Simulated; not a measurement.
# Charge state −1 of Si_Zn in ZnO (P6_3mc), part 2 of 2

Wanted: the geometry of Si_Zn at charge −1 in ZnO (P6_3mc), and the states that it brings. We take a cell of 72 host atoms with 1 Zn taken out and 1 Si put in.

Plane-wave PAW DFT, r2SCAN; relaxation and single points of a defect supercell at fixed charge in a uniform background.

So far: Starting point; Relaxation, r2SCAN.

### 3. Single point

Level of this step: plane-wave PAW DFT, r2SCAN; single point of a charged defect supercell on the structure relaxed with r2SCAN; PAW set soft_1.

Defect states can disperse in a cell of this size, so the energy is taken again at a 2×2×2 shifted mesh, on the relaxed structure. This run also reports how far each state near the gap is spread, and the spin density at the nuclei.

The sampling is now a 2×2×2 shifted mesh.

Input file qm1_M1.point/input.yaml:

```yaml
crystal:
  checkpoint: "../qm1_M1.relax.run"
  host: checkpoint
total_charge: -1
basis:
  ecutwfc: 500
  xc_grid: 2
hamiltonian:
  xc: r2scan
  pseudopotentials: { kind: paw, paw: { folder: soft_1 } }
kpoints:
  mp_grid: { grid: [2, 2, 2], shift: [0.5, 0.5, 0.5] }
magnetization:
  spin_polarized: true
  initial_magnetization: 1
  spin_locking: { lock_magnetization: hard }
scf:
  occupations: { method: fermi_dirac, width: 0.01 }
  max_iter: 100
output:
  forces: true
  eigenvalues: true
  charged_corrections:
    epsilon: [5.3, 5.3, 5.34]
    static_epsilon: [10.07, 10.07, 10.93]
    defect_position: [0.444444, 0.555556, 0.500209]
  eigenstates: { localisation: true }
  populations: true
  efg: {}
  band_densities: [{ bands: [v1, v1] }, { bands: [c1, c1] }]
  write_density: true
  write_potential: true
  volumetric_format: npy
  elf: true
checkpoint:
  read: "../qm1_M1.relax.run"
  write: "../qm1_M1.point.run"
  compress: false
  write_wavefunctions: false
  write_every: 100000
```

The run is started by

```
$ dft run input.yaml --threads 4 --pin off --max-ram 15073MiB --backend cpu --events-out ev --progress --plain --runs-dir out
```

Numbers of over 12 decimals in the logs are rounded to 6 here.

The program printed:

```text
[...]
crystal.checkpoint: the structure is that of <dir>, a `relax` run, at its step 9: its result, under r2scan at a charge of -1 e; 72 atoms read, 0 with a starting moment; crystal.structure_sha256 for this input is
[...]
Crystal: 72 atoms, lattice volume = 850.248 Å³
Basis set: ecut = 500 eV, 21561 PW (Γ), exchange–correlation on 144×144×160 points (8 copies of the dense FFT grid, shifted against one another)
Bands: 393, of which v1, the nominal top of the filled ones, is band 321 counted from 1 (320 counted from 0)
Symmetry: 1 space group operations
[...]
k-points: 4 of 8 (time reversal used)
[...]
Stability of the state it starts from, as read at its close in the collinear treatment: not read, because the mixer in use, unlike msr1, does not test its closes by its own steps (another_mixer); its run was given moments
Starting moments: Σ|m| = 1 μB on 72 of 72 sites; this step starts from the density that it was given
[...]
SCF iter  12: F=-137522.131036 eV  HF=-137522.131036 eV  |F-HF|=5.88e-9  |Δ(HF+E_count)|=   5.30e-9  Δρ=6.95e-7 (↑6.95e-7 ↓6.70e-7)  dr2=1.15e-8  dr2_τ=6.71e-11  dr2_m=1.37e-10  M=1.000 μB ∫|m|=1.046 μB  ethr=4.78e-12  ⟨swp⟩=7.0  Hψ=15756  notcnv=0
SCF 1 converged in 12 iterations: F = -137522.131036 eV  dr2 = 1.15e-8
[...]
this state was not tested for a lower state beside it, because the mixer in use, unlike msr1, does not test its closes by its own steps (another_mixer; see scf.mixing.algorithm and scf.lower_state_search)
SCF converged after 12 iterations
Magnetization: 1.0000 μB (321.0000 up, 320.0000 down)
Absolute magnetization: 1.0612 μB (∫|ρ↑−ρ↓|, with the PAW one-centre terms)
[...]
Per-site moments (μB) at R_I (Å): [(0.000625216, 0.808482), (0.00165919, 0.810996), (0.010187, 0.803811), [... 69 left out ...]
Free energy (F): -137522.131036 eV
[...]
Internal energy: -137522.131025 eV  (E = F + TS)
E sigma→0 (E₀):  -137522.131030 eV
Entropy (-TS):   -0.000011 eV (-0.000 meV/atom)
Fermi energy:    10.142693 (↑ 10.221882, ↓ 9.775839) eV
[...]
--- Forces (eV/Å), atoms counted from 1 ---
  atom   1  Zn     0.00598812    -0.00342790    -0.01215887
  atom   2  Zn     0.03505062    -0.03337071    -0.00145793
  [... 8 atoms left out ...]
  atom  11  O     -0.08194240    -0.01309376     0.02899409
  [... 1 atom left out ...]
  atom  13  Zn     0.00713012    -0.02352013     0.03688702
  [... 19 atoms left out ...]
  atom  33  Zn     0.01060380    -0.00993336    -0.00748840
  [... 1 atom left out ...]
  atom  35  O     -0.07548361     0.03772090     0.00677513
  atom  36  O     -0.03136571     0.04004259     0.01679452
  [... 1 atom left out ...]
  atom  38  Si     0.06739109    -0.02936214     0.03697011
  [... 1 atom left out ...]
  atom  40  O     -0.06030513     0.02365384    -0.07017756
  atom  41  Zn     0.01501083    -0.02805124    -0.04468057
  [... 1 atom left out ...]
  atom  43  O     -0.02286404     0.07361940    -0.02330126
  [... 1 atom left out ...]
  atom  45  Zn     0.02720225     0.02555222     0.02399222
  [... 27 atoms left out ...]
  max |Σ_I F_I| component: 1.85e-3 eV/Å
--- PAW observables at the nuclei: V_zz in 10²¹ V/m², potentials from the cell's mean, atoms counted from 1 ---
  [... 20 lines on atoms farther from the defect left out ...]
  atom  11  O  V_zz =    +4.474814   η = 0.1035   by run symmetry: allowed
            electrostatic potential = -623.178542 V   contact ρ = 2156.108043 e/Å³   contact ρ_s (e/Å³): all electrons +0.666327, valence +0.659223
  [... 2 lines on atoms farther from the defect left out ...]
  atom  13  Zn V_zz =    +6.428457   η = 0.1108   by run symmetry: allowed
[...]
atom  33  Zn V_zz =    +7.237749   η = 0.0486   by run symmetry: allowed
[...]
atom  35  O  V_zz =    +4.328054   η = 0.1174   by run symmetry: allowed
[...]
atom  36  O  V_zz =    +0.286780   η = 0.3518   by run symmetry: allowed
[...]
atom  38  Si V_zz =    +0.155847   η = 0.7866   by run symmetry: allowed
[...]
atom  40  O  V_zz =    +4.391996   η = 0.0811   by run symmetry: allowed
[...]
atom  41  Zn V_zz =    +6.783173   η = 0.0568   by run symmetry: allowed
[...]
atom  43  O  V_zz =    +4.475022   η = 0.1267   by run symmetry: allowed
[...]
atom  45  Zn V_zz =    +6.331708   η = 0.1050   by run symmetry: allowed
[...]
F Makov-Payne    = n/a  (the rows are of the electrons' constant alone; dft place-levels tells what screens the charge)
[...]
--- Band table (eV; the first three rows and the last of 8) ---
[...]
[... further k-points left out ...]
--- Löwdin populations: 72 sites ---
  site symbol       q [e]    m [muB]
     0     Zn     10.5493     0.0051
     1     Zn     10.5601     0.0137
  [... 8 atoms left out ...]
    10      O      7.0519     0.0120
  [... 1 atom left out ...]
    12     Zn     10.5820     0.0272
  [... 19 atoms left out ...]
    32     Zn     10.5601     0.0067
  [... 1 atom left out ...]
    34      O      7.0537     0.0064
    35      O      7.3326     0.0108
  [... 1 atom left out ...]
    37     Si      2.4439     0.0111
  [... 1 atom left out ...]
    39      O      7.0575     0.0094
    40     Zn     10.5869     0.0277
  [... 1 atom left out ...]
    42      O      7.0523     0.0119
  [... 1 atom left out ...]
    44     Zn     10.5796     0.0263
  [... 27 atoms left out ...]
  spilling = 0.009379 (of n_electrons = 641.000000)
--- Band densities, each state counted as filled ---
  window                                       electrons  max residual (eV)  cut levels
  bands: [v1, v1]                    1.000000 + 1.000000             1.2e-4           0
  bands: [c1, c1]                    1.000000 + 1.000000             1.2e-4           0
```

Wall time 11 min (4 threads of Arm Neoverse V1, shared host); peak memory 8.2 GiB; 44 min of CPU time.

In the SCF lines HF is the Harris–Foulkes energy and dr2 the Hartree energy of the density residual, in eV; the loop may stop once dr2 is under the threshold and the program's other checks hold. Hψ counts applications of the Hamiltonian.

Under r2SCAN at a 2×2×2 shifted mesh the largest force component on this structure is 0.08 eV/Å.

From eigenstates.tsv, first k-point; energies on the run's zero. The participation number counts the atoms that a state is spread over, of 72; bands count from 0.

| spin | band | energy (eV) | occupation | participation | largest share on | share |
| --- | --- | --- | --- | --- | --- | --- |
| down | 314 | 6.487 | 1.00 | 47.3 | O15 | 0.04 |
| down | 315 | 6.506 | 1.00 | 45.0 | O31 | 0.05 |
| down | 316 | 6.524 | 1.00 | 46.4 | O39 | 0.05 |
| down | 317 | 6.636 | 1.00 | 51.1 | O20 | 0.03 |
| down | 318 | 6.742 | 1.00 | 43.3 | O55 | 0.05 |
| down | 319 | 9.398 | 1.00 | 69.9 | O51 | 0.02 |
| down | 320 | 10.197 | 0.00 | 55.2 | Zn14 | 0.03 |
| down | 321 | 10.340 | 0.00 | 58.5 | Zn30 | 0.03 |
| down | 322 | 10.567 | 0.00 | 68.7 | Zn9 | 0.02 |
| down | 323 | 11.119 | 0.00 | 54.1 | Zn13 | 0.03 |
| down | 324 | 11.276 | 0.00 | 56.3 | O28 | 0.03 |
| up | 315 | 6.485 | 1.00 | 46.3 | O31 | 0.05 |
| up | 316 | 6.508 | 1.00 | 46.0 | O39 | 0.05 |
| up | 317 | 6.615 | 1.00 | 51.0 | O20 | 0.04 |
| up | 318 | 6.724 | 1.00 | 43.1 | O55 | 0.05 |
| up | 319 | 9.351 | 1.00 | 69.6 | O51 | 0.02 |
| up | 320 | 10.129 | 1.00 | 54.5 | Zn14 | 0.03 |
| up | 321 | 10.313 | 0.00 | 58.7 | Zn30 | 0.03 |
| up | 322 | 10.521 | 0.00 | 68.4 | Zn9 | 0.02 |
| up | 323 | 11.057 | 0.00 | 53.9 | Zn13 | 0.03 |
| up | 324 | 11.247 | 0.00 | 56.4 | O28 | 0.03 |
| up | 325 | 11.911 | 0.00 | 55.5 | Zn46 | 0.05 |

Under r2SCAN at the first k-point of a 2×2×2 shifted mesh, the highest filled state is spin up, spread over 54 of 72 atoms, and the lowest empty one, 0.07 eV above it, is spin down, spread over 55 of 72 atoms.

Löwdin populations of the atoms near the centre, and their excess over far atoms of the same element, which can also hold differences between inequivalent host sites (the log counts sites from 0):

| atom | distance from the centre (Å) | electrons | excess |
| --- | --- | --- | --- |
| Si38 | 0.03 | 2.444 | - |
| O43 | 1.64 | 7.052 | -0.273 |
| O11 | 1.64 | 7.052 | -0.273 |
| O40 | 1.67 | 7.058 | -0.268 |
| O35 | 1.68 | 7.054 | -0.271 |
| Zn45 | 3.22 | 10.580 | 0.017 |
| Zn13 | 3.23 | 10.582 | 0.019 |
| Zn41 | 3.23 | 10.587 | 0.024 |

The atoms' spheres hold 0.46 of the 1 μB, none over 0.02 μB.

Isotropic hyperfine couplings from the contact spin densities (Fermi contact term with core polarisation, no dipolar part), the largest:

| atom | isotope | distance from the centre (Å) | contact spin density (e/Å³) | A (MHz) |
| --- | --- | --- | --- | --- |
| O51 | 17O | 4.98 | 0.799 | -71.7 |
| Zn14 | 67Zn | 3.25 | 1.51 | 62.8 |
| Zn46 | 67Zn | 3.25 | 1.45 | 60.2 |
| O11 | 17O | 1.64 | 0.666 | -59.9 |
| O43 | 17O | 1.64 | 0.662 | -59.5 |
| O59 | 17O | 4.96 | 0.621 | -55.8 |
| O27 | 17O | 4.96 | 0.612 | -55.0 |
| O47 | 17O | 4.91 | 0.581 | -52.2 |
| O15 | 17O | 4.92 | 0.576 | -51.7 |
| O44 | 17O | 4.57 | 0.541 | -48.6 |

Spin density in the ac plane at fractional y = 0.556, through the centre, with atoms of Zn and O and Si within 0.45 Å of it.

Ten even steps from '0' (-0.36 × 1e-2 e/Å³) to '9' (2.92 × 1e-2 e/Å³), each cell a mean:
```
110011111110011111111111111
111111111111111111111111111
111111111111111111111111111
111111111111111111111111111
111111122211111111111111111
111111122111111111111111111
113631111112311111114521111
114951111128831111114731111
112421111114411111112311111
111111111111111111111111111
111111111111111111111111111
110011111111111111110011111
110011111111111111111111111
112221111111111111111111111
112221111111111111111111111
111111111111111111111111111
111111121111111111111111111
111211121111111111111111111
115941111114411111113631111
114851111127621111125631111
112311111112311111112211111
111111111111111111111111111
111111111111111111111111111
110011111110001111111011111
```
Columns run along a (9.7 Å), rows up along c (10.4 Å). Atoms in or near the plane, at fractional coordinates: Zn at (0.11, 0.00), O at (0.11, 0.19), Zn at (0.11, 0.50), O at (0.11, 0.69), Zn at (0.44, 0.00), O at (0.44, 0.19), Si at (0.45, 0.50), O at (0.45, 0.66), Zn at (0.78, 0.00), O at (0.78, 0.19), Zn at (0.78, 0.50), O at (0.78, 0.69).

Electrostatic potential energy in the ac plane at fractional y = 0.556, through the centre, with atoms of Zn and O and Si within 0.45 Å of it. With pseudopotentials it is smooth inside the atoms' cores, unlike the true potential.

Ten even steps from '_' (-49 eV) to '@' (11 eV), each cell a mean:
```
%%==____..**@@@@@@%%==____::**@@@@@@%%==____::**@@@@@@
@@%%++++**@@@@@@@@@@%%++++**@@@@@@@@@@%%**++##@@@@@@@@
@@@@@@@@@@@@@@@@@@@@@@@@@@@@@@@@@@@@@@@@@@@@@@@@@@@@@@
@@@@@@@@@@@@@@@@@@@@@@@@@@@@@@@@@@@@@@@@@@@@@@@@@@@@@@
@@@@@@@@@@@@@@@@@@@@@@@@@@@@@@@@@@@@@@@@@@@@@@@@@@@@@@
@@@@%%%%@@@@%%%%%%@@@@@@@@@@@@%%%%%%@@@@%%%%@@@@%%%%%%
@@##==--++@@@@%%%%@@@@##**%%@@@@%%%%@@##----++@@@@%%%%
@@**::..==%%@@@@@@@@##--::==%%@@@@@@@@**::::==%%@@@@@@
@@%%**++##@@@@@@@@@@##--::==%%@@@@@@@@@@**++##@@@@@@@@
@@@@%%%%%%@@@@@@@@@@%%**++##@@@@@@@@@@@@%%##%%@@@@@@@@
@@**--::==%%@@@@@@%%**==--==##@@@@@@@@**--..--##@@@@@@
%%--____..**@@@@@@%%==++##==++%%@@@@%%--______++@@@@@@
%%==____::**@@@@@@%%++====--**%%@@@@%%++..__..**@@@@@@
@@##++++**@@@@@@@@@@%%++++**%%@@@@@@@@%%**++**%%@@@@@@
@@@@@@@@@@@@@@@@@@@@@@@@%%@@@@@@@@@@@@@@@@@@@@@@@@@@@@
@@@@@@@@@@@@@@@@@@@@@@@@@@@@@@@@@@@@@@@@@@@@@@@@@@@@@@
@@@@@@@@@@@@@@@@@@@@@@@@@@@@@@@@@@@@@@@@@@@@@@@@@@@@@@
@@@@%%%%@@@@%%%%%%@@@@%%%%@@@@%%##%%@@@@%%##@@@@@@%%%%
@@##----++@@@@%%%%@@##----++%%@@%%%%@@##--::++@@@@%%%%
@@**--::==%%@@@@@@@@**::..==%%@@@@@@@@**::::==%%@@@@@@
@@@@**++##@@@@@@@@@@@@**++##@@@@@@@@@@@@**++%%@@@@@@@@
@@@@%%%%%%@@@@@@@@@@@@%%%%%%@@@@@@@@@@@@%%##%%@@@@@@@@
@@**--::==%%@@@@@@@@**--::==%%@@@@@@@@**--::==%%@@@@@@
%%--____..**@@@@@@%%--____..**@@@@@@%%--____..**@@@@@@
```
Columns run along a (9.7 Å; values clipped at the 3rd and 97th percentile), rows up along c (10.4 Å). Atoms in or near the plane, at fractional coordinates: Zn at (0.11, 0.00), O at (0.11, 0.19), Zn at (0.11, 0.50), O at (0.11, 0.69), Zn at (0.44, 0.00), O at (0.44, 0.19), Si at (0.45, 0.50), O at (0.45, 0.66), Zn at (0.78, 0.00), O at (0.78, 0.19), Zn at (0.78, 0.50), O at (0.78, 0.69).

ELF in the ac plane at fractional y = 0.556, through the centre, with atoms of Zn and O and Si within 0.45 Å of it. It is the smooth field of the valence electrons, not physical close to the nuclei.

Ten even steps from '_' (0.00) to '@' (0.83), each cell a mean:
```
....______..--++++::..______..--**++::..______..--**++
::..........==****--..........==****--..........==****
::..........--====::..........--====::..........--====
..__________........________..........__________......
....::::::..........__________..........::--::........
..++%%%%##--........::====--........::++%%%%##--......
--%%%%##@@**::....::**@@@@%%++......==@@%%##@@**::....
++@@##++@@%%::....==@@%%**@@%%--__..++@@##++@@##::....
==%%@@@@@@**::__..++@@%%**@@%%--__..==%%@@@@%%**::__..
..::------::..____::##@@@@@@++..____..::----::..______
....____..........::--++++==::::........____..........
..________....==****--::--::==****--....______....--::
....______..--##%%%%**::::--##%%%%**....______..--**++
::..........--##%%##**::..--**##%%**::..........==****
::........__::==++==::......--++++==..__........--====
______________......__________......____________......
....----::............::--::..........::----::........
..++%%%%##--........++%%%%##--......::**%%%%##--......
--@@%%##@@##::....--@@%%##@@**::....==@@%%##@@**::....
++@@##++@@%%::....++@@##++%%%%::....++@@##**@@##::....
--##@@@@%%**::__..--##@@@@%%**::__..==##@@@@%%++::____
..::------::..____..::------::______..::----::..______
....____..............____..............____..........
..________....::::..________....--::..________....--::
```
Columns run along a (9.7 Å), rows up along c (10.4 Å). Atoms in or near the plane, at fractional coordinates: Zn at (0.11, 0.00), O at (0.11, 0.19), Zn at (0.11, 0.50), O at (0.11, 0.69), Zn at (0.44, 0.00), O at (0.44, 0.19), Si at (0.45, 0.50), O at (0.45, 0.66), Zn at (0.78, 0.00), O at (0.78, 0.19), Zn at (0.78, 0.50), O at (0.78, 0.69).

### 4. Summary of results

```json
{
 "charge": "−1",
 "total moment": "1.00 μB, locked in the input",
 "energy gained in the first finished relaxation of this state as set up": "3.41 eV, from the randomly displaced start",
 "largest displacement from the ideal sites": "0.33 Å",
 "neighbours of Si38": "O 1.66, O 1.66, O 1.66, O 1.66, Zn 3.22, Zn 3.22, Zn 3.23, Zn 3.23, Zn 3.24, Zn 3.25, O 3.25, Zn 3.25, Zn 3.25, Zn 3.26 Å",
 "move of Si38 off its site": "0.03 Å",
 "highest filled state at the first k-point": "spin up, spread over 54 of 72 atoms",
 "lowest empty state at the first k-point": "0.07 eV above it, spin down, spread over 55 of 72 atoms"
}
```

In words: At charge −1 the cell relaxes by 3.41 eV from its start (a figure that depends in part on that start) in its first finished relaxation; after the last one (r2SCAN) atoms stand up to 0.33 Å from the ideal sites; at the first k-point the highest filled state is spread over 54 of 72 atoms and the lowest empty one lies 0.07 eV above it. The energy fell by 3.410 eV from the randomly displaced start; against the sites as typed, O43 ends farthest off, by 0.33 Å, once the mean shift is taken out. Under r2SCAN the spin or a carrier reads as spread out; as far as it is, those hyperfine couplings shrink as the cell grows and aren't those of a centre alone. Keep in mind: r2SCAN makes the gap too small and tends to spread out bound carriers.

[Logs are printed without paths, hosts, clocks, repeated set-up lines and the standing remarks that a program may print on its own settings, such as how far it seeks lower states.]

[Hosts, paths, dates, database ids (printed as entryN), source tags and the programs' standing remarks are cut or masked in the printed files.]

[A defect's name tells the site on which it was built; relaxed atoms can leave that site.]

[For some hosts the program warned that the k-mesh of the response run may be too coarse for force constants and the static dielectric constant; such warnings are not shown here.]
